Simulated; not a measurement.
# V_C-V_C (+2) in a 128-atom cell of C (Fd-3m), part 2 of 2

How does the lattice of C (Fd-3m) respond to V_C-V_C at charge +2, and which states lie at the filling edge? The model is a cell of 128 host atoms with 2 C taken out.

Plane-wave PAW DFT, PBEsol; relaxation and single points of a defect supercell at fixed charge in a uniform background.

So far: The structure; Relaxation, PBEsol.

### 3. Single point

Level of this step: plane-wave PAW DFT, PBEsol; single point of a charged defect supercell on the structure relaxed with PBEsol; PAW set soft_1.

Defect states can disperse in a cell of this size, so the energy is taken again at a 2×2×2 shifted mesh, on the relaxed structure. This run also reports how far each state near the gap is spread.

The sampling is now a 2×2×2 shifted mesh.

File qp2.point/input.yaml:

```yaml
crystal:
  checkpoint: "../qp2.relax.run"
  host: checkpoint
total_charge: 2
basis:
  ecutwfc: 420
  xc_grid: 2
hamiltonian:
  xc: pbesol
  pseudopotentials: { kind: paw, paw: { folder: soft_1 }, xc_functional: pbe }
kpoints:
  mp_grid: { grid: [2, 2, 2], shift: [0.5, 0.5, 0.5] }
scf:
  occupations: { method: fermi_dirac, width: 0.01 }
  max_iter: 80
output:
  forces: true
  eigenvalues: true
  charged_corrections:
    epsilon: 5.87
    static_epsilon: 5.87
    defect_position: [0.40625, 0.53125, 0.53125]
  eigenstates: { localisation: true }
  populations: true
  band_densities: [{ bands: [v1, v1] }, { bands: [c1, c1] }]
  write_density: true
  write_potential: true
  volumetric_format: npy
checkpoint:
  read: "../qp2.relax.run"
  write: "../qp2.point.run"
  compress: false
  write_wavefunctions: false
  write_every: 100000
```

Command:

```console
dft run input.yaml --threads 4 --pin off --max-ram 15073MiB --backend cpu --events-out ev --progress --plain --runs-dir out
```

Numbers of over 12 decimals in the logs are rounded to 6 here.

What it wrote:

```text
[...]
crystal.checkpoint: the structure is that of <dir>, a `relax` run, at its step 7: its result, under pbesol at a charge of 2 e; 126 atoms read, 0 with a starting moment; crystal.structure_sha256 for this input is
[...]
Crystal: 126 atoms, lattice volume = 718.100 Å³
Basis set: ecut = 420 eV, 14163 PW (Γ), exchange–correlation on 144×144×144 points (8 copies of the dense FFT grid, shifted against one another)
Bands: 377, of which v1, the nominal top of the filled ones, is band 251 counted from 1 (250 counted from 0)
Symmetry: 1 space group operations
[...]
k-points: 4 of 8 (time reversal used)
[...]
SCF iter   6: F=-31098.973725 eV  HF=-31098.973725 eV  |F-HF|=3.27e-11  |Δ(HF+E_count)|=   3.22e-8  Δρ=9.85e-7  dr2=1.09e-8  ethr=1.99e-11  ⟨swp⟩=17.0  Hψ=11719  notcnv=0
SCF 1 converged in 6 iterations: F = -31098.973725 eV  dr2 = 1.09e-8
[...]
SCF converged after 6 iterations
Free energy (F): -31098.973725 eV
[...]
Internal energy: -31098.973725 eV  (E = F + TS)
E sigma→0 (E₀):  -31098.973725 eV
Fermi energy:    13.314487 eV
[...]
--- Forces (eV/Å), atoms counted from 1 ---
  atom   1  C      0.03142643     0.04248786     0.04457694
  atom   2  C     -0.03923025    -0.03785117    -0.03997193
  [... 45 atoms left out ...]
  atom  48  C      0.01989693     0.10681114    -0.13121905
  [... 4 atoms left out ...]
  atom  53  C      0.21329341     0.04846536     0.04945055
  atom  54  C      0.02949199    -0.11957028     0.08541794
  [... 4 atoms left out ...]
  atom  59  C      0.01830868    -0.12663019     0.10091011
  atom  60  C      0.03362189     0.08232839    -0.11995192
  [... 16 atoms left out ...]
  atom  77  C     -0.03501073    -0.08776222     0.12094703
  atom  78  C     -0.01870485     0.12721880    -0.10239069
  [... 4 atoms left out ...]
  atom  83  C     -0.03457701     0.12077570    -0.08721609
  atom  84  C     -0.21161910    -0.04992010    -0.04922224
  [... 4 atoms left out ...]
  atom  89  C     -0.02029733    -0.10407593     0.13023119
  [... 37 atoms left out ...]
  max |Σ_I F_I| component: 2.18e-6 eV/Å
--- Charged-cell corrections in eV (Makov–Payne, q = +2.000 e, ε = 5.870) ---
[...]
E_corr1          = +1.582420  (monopole, q²α_M/2εL)
[...]
--- Band table (eV) ---
[...]
[... further k-points left out ...]
--- Löwdin populations: 126 sites ---
  site symbol       q [e]
     0      C      3.9756
     1      C      3.9759
  [... 45 atoms left out ...]
    47      C      3.9667
  [... 4 atoms left out ...]
    52      C      3.9428
    53      C      3.9443
  [... 4 atoms left out ...]
    58      C      3.9667
    59      C      3.9445
  [... 16 atoms left out ...]
    76      C      3.9443
    77      C      3.9667
  [... 4 atoms left out ...]
    82      C      3.9443
    83      C      3.9429
  [... 4 atoms left out ...]
    88      C      3.9667
  [... 37 atoms left out ...]
  spilling = 0.003477 (of n_electrons = 502.000000)
--- Band densities, each state counted as filled ---
  window                                       electrons  max residual (eV)  cut levels
  bands: [v1, v1]                               2.000000             2.6e-9           0
  bands: [c1, c1]                               2.000000             3.7e-4           0
```

Run time: 1.9 min. Hardware: 4 threads of Arm Neoverse V2, shared host; peak memory 4.9 GiB; 7.4 min of CPU time.

In the SCF lines HF is the Harris–Foulkes energy and dr2 the Hartree energy of the density residual, in eV; the loop may stop once dr2 is under the threshold and the program's other checks hold. Hψ counts applications of the Hamiltonian.

Under PBEsol at a 2×2×2 shifted mesh the largest force component on this structure is 0.21 eV/Å, so it isn't at rest in these settings.

States next to the filling edge at the first k-point, on the run's own zero (eigenstates.tsv). The participation number counts the atoms that a state is spread over, of 126; bands count from 0.

```tsv
spin	band	energy (eV)	occupation	participation	largest share on	share
both	245	11.776	2.00	85.6	C77	0.03
both	246	11.843	2.00	109.5	C2	0.02
both	247	12.081	2.00	58.1	C53	0.06
both	248	12.287	2.00	99.0	C54	0.03
both	249	12.682	2.00	102.6	C54	0.02
both	250	12.876	2.00	118.7	C53	0.01
both	251	13.909	0.00	11.8	C53	0.19
both	252	14.016	0.00	12.7	C60	0.14
both	253	14.554	0.00	11.9	C84	0.19
both	254	14.872	0.00	12.3	C54	0.14
both	255	17.840	0.00	105.4	C43	0.01
```

Under PBEsol at the first k-point of a 2×2×2 shifted mesh, the highest filled state is spread over 119 of 126 atoms, and the lowest empty one, 1.03 eV above it, is spread over 12 of 126 atoms.

Valence electrons by atom (Löwdin), nearest atoms first, with the excess over far atoms of the same element, which can also hold differences between inequivalent host sites (the log counts sites from 0):

```tsv
atom	distance from the centre (Å)	electrons	excess
C54	2.05	3.944	-0.030
C77	2.05	3.944	-0.029
C60	2.05	3.944	-0.029
C83	2.05	3.944	-0.030
C53	2.05	3.943	-0.031
C84	2.06	3.943	-0.031
C48	2.59	3.967	-0.007
C78	2.59	3.967	-0.007
```

Smooth density of the highest filled band in the ac plane at fractional y = 0.531, through the centre, with atoms of C within 0.45 Å of it.

Ten steps, logarithmic in the rise over the least value, from '0' (0.01 × 1e-2 Å⁻³) to '9' (4.37 × 1e-2 Å⁻³), each cell a mean:
```
7642356653235654323455533345
7741014664101344210024420025
6741332565301345431024431014
6654565456532466664235554323
5556777545765567676655666654
5545567644566666556666655666
4432368974235544323444532345
2320357986301234421012310001
4311256776422454664124332113
6645457765423688787436656534
7757668876434689978646768865
7746778986433578876766766786
6643687886423567764555753566
3431367555313577753112442123
2320124432102579863113210001
4444322345542369974224544322
5666655666666435765545567654
6555676776556645777655545666
5532456665325654566546642345
4420124543102565323236752012
4431002444201366521036763001
4554323445542356653236764333
5666655566765556666555666665
6655666655567665556666656666
```
Columns run along a (10.1 Å), rows up along c (10.1 Å). Atoms in or near the plane, at fractional coordinates: C at (0.00, 0.00), C at (0.06, 0.06), C at (0.00, 0.25), C at (0.06, 0.31), C at (0.00, 0.50), C at (0.06, 0.56), C at (0.00, 0.75), C at (0.06, 0.81), C at (0.25, 0.00), C at (0.31, 0.06), C at (0.25, 0.25), C at (0.31, 0.32), C at (0.24, 0.50), C at (0.24, 0.76) and more.

Smooth density of the lowest empty band in the ac plane at fractional y = 0.531, through the centre, with atoms of C within 0.45 Å of it.

Values in Å⁻³, 13 rows by 16 columns, each cell a mean:
```
0.02 0.00 0.00 0.01 0.02 0.01 0.00 0.00 0.01 0.00 0.00 0.00 0.00 0.00 0.00 0.01
0.01 0.00 0.01 0.01 0.01 0.01 0.00 0.00 0.01 0.00 0.00 0.00 0.00 0.00 0.00 0.00
0.00 0.00 0.01 0.02 0.01 0.01 0.01 0.01 0.02 0.02 0.00 0.00 0.00 0.00 0.00 0.00
0.01 0.00 0.01 0.08 0.12 0.02 0.00 0.01 0.01 0.00 0.00 0.00 0.00 0.00 0.00 0.00
0.00 0.00 0.00 0.02 0.05 0.03 0.01 0.01 0.02 0.02 0.01 0.00 0.00 0.00 0.00 0.00
0.01 0.00 0.01 0.07 0.05 0.01 0.00 0.02 0.13 0.14 0.02 0.00 0.02 0.02 0.01 0.01
0.02 0.00 0.01 0.08 0.17 0.04 0.01 0.00 0.02 0.07 0.02 0.00 0.01 0.01 0.01 0.01
0.00 0.00 0.01 0.02 0.02 0.02 0.01 0.02 0.05 0.03 0.01 0.00 0.00 0.00 0.00 0.00
0.00 0.00 0.00 0.00 0.01 0.01 0.01 0.01 0.07 0.11 0.01 0.00 0.00 0.00 0.00 0.00
0.00 0.00 0.00 0.01 0.03 0.01 0.00 0.01 0.01 0.02 0.01 0.00 0.00 0.00 0.00 0.00
0.00 0.00 0.00 0.00 0.01 0.01 0.00 0.00 0.01 0.01 0.01 0.00 0.01 0.00 0.00 0.00
0.00 0.00 0.00 0.00 0.01 0.01 0.00 0.00 0.01 0.01 0.00 0.00 0.01 0.01 0.00 0.00
0.00 0.00 0.00 0.00 0.00 0.00 0.00 0.00 0.01 0.00 0.00 0.00 0.00 0.00 0.00 0.00
```
Columns run along a (10.1 Å), rows up along c (10.1 Å). Atoms in or near the plane, at fractional coordinates: C at (0.00, 0.00), C at (0.06, 0.06), C at (0.00, 0.25), C at (0.06, 0.31), C at (0.00, 0.50), C at (0.06, 0.56), C at (0.00, 0.75), C at (0.06, 0.81), C at (0.25, 0.00), C at (0.31, 0.06), C at (0.25, 0.25), C at (0.31, 0.32), C at (0.24, 0.50), C at (0.24, 0.76) and more.

Valence density in the ac plane at fractional y = 0.531, through the centre, with atoms of C within 0.45 Å of it. It is the smooth field of the valence electrons, not physical close to the nuclei.

Ten even steps from '0' (0.0 e/Å³) to '9' (1.8 e/Å³), each cell a mean:
```
9732258973225897322589732358
8731014773101487310148731014
6852112685201268621126862112
6986433698532359963236986323
7999877899976578997667999766
9866799987679987667999866799
9742346753235897323589732358
8731012321001588411148731014
6862000110000269731126962112
6996311000000137974235996323
7899863200000014798767899766
9767898520000001357999766799
9732369851000000112589732358
8731126973000001000148731014
6862113796200123210126952112
6986323699632356653236986323
7999766789986689998667999766
9866799876678999778999866799
9742358973224897433589732358
8731015873101477311248731014
6862112686211268521126852112
6986323698632368863236986323
7999766799976679997667999766
9866799986679998667999876799
```
Columns run along a (10.1 Å), rows up along c (10.1 Å). Atoms in or near the plane, at fractional coordinates: C at (0.00, 0.00), C at (0.06, 0.06), C at (0.00, 0.25), C at (0.06, 0.31), C at (0.00, 0.50), C at (0.06, 0.56), C at (0.00, 0.75), C at (0.06, 0.81), C at (0.25, 0.00), C at (0.31, 0.06), C at (0.25, 0.25), C at (0.31, 0.32), C at (0.24, 0.50), C at (0.24, 0.76) and more.

From the caveats of place-levels on the PBEsol run of this state at a 2×2×2 shifted mesh, each cut to its opening words:

- charge +2: it parts from the run at its places by a charge that spreads by about 1.6 Å along one vector (1.4 Å or more is wide), by its potential at epsilon 5.87, taken [...]
- charge +2: a band-filling correction moves a carrier to the host's band edge, which changes its energy by -0.273 eV

### 4. Outcome

| Quantity | Value |
| --- | --- |
| charge | +2 |
| total moment | none, the run has no spin polarisation |
| energy gained in the first finished relaxation of this state as set up | 8.89 eV, from the randomly displaced start |
| largest displacement from the ideal sites | 0.12 Å |
| atoms nearest to the centre | C 2.05, C 2.05, C 2.05, C 2.05, C 2.05, C 2.06 Å |
| highest filled state at the first k-point | spread over 119 of 126 atoms |
| lowest empty state at the first k-point | 1.03 eV above it, spread over 12 of 126 atoms |

At charge +2 the cell relaxes by 8.89 eV from its start (a figure that depends in part on that start) in its first finished relaxation; after the last one (PBEsol) atoms stand up to 0.12 Å from the ideal sites; at the first k-point the highest filled state is spread over 119 of 126 atoms and the lowest empty one lies 1.03 eV above it. place-levels (PBEsol) holds charge +2 at 0 μB (lowest) and 2 μB (0.96 eV over the lowest), and puts (+2/+1) at 0.00 eV (with band filling) above the valence top, with a gap of 4.02 eV. The energy fell by 8.888 eV from the randomly displaced start; against the sites as typed, C53 ends farthest off, by 0.12 Å. Against a neutral run at the same places, place-levels reads the difference in charge as wide (1.64 Å where it is widest against the cell, wide from 1.42 Å); the carrier so read can be that of either run. Under PBEsol at a 2×2×2 shifted mesh, the place-levels run that reads this state adds a band-filling term of -0.27 eV, which it does where it finds carriers beyond a band edge of the host. Limits: PBEsol makes the gap too small and tends to spread out bound carriers; force components of up to 0.21 eV/Å remain in a run at the final settings.

[Logs are printed without paths, hosts, clocks, repeated set-up lines and the standing remarks that a program may print on its own settings, such as how far it seeks lower states.]

[Hosts, paths, dates, database ids (printed as entryN), source tags and the programs' standing remarks are cut or masked in the printed files.]

[A defect's name tells the site on which it was built; relaxed atoms can leave that site.]

[For some hosts the program warned that the k-mesh of the response run may be too coarse for force constants and the static dielectric constant; such warnings are not shown here.]
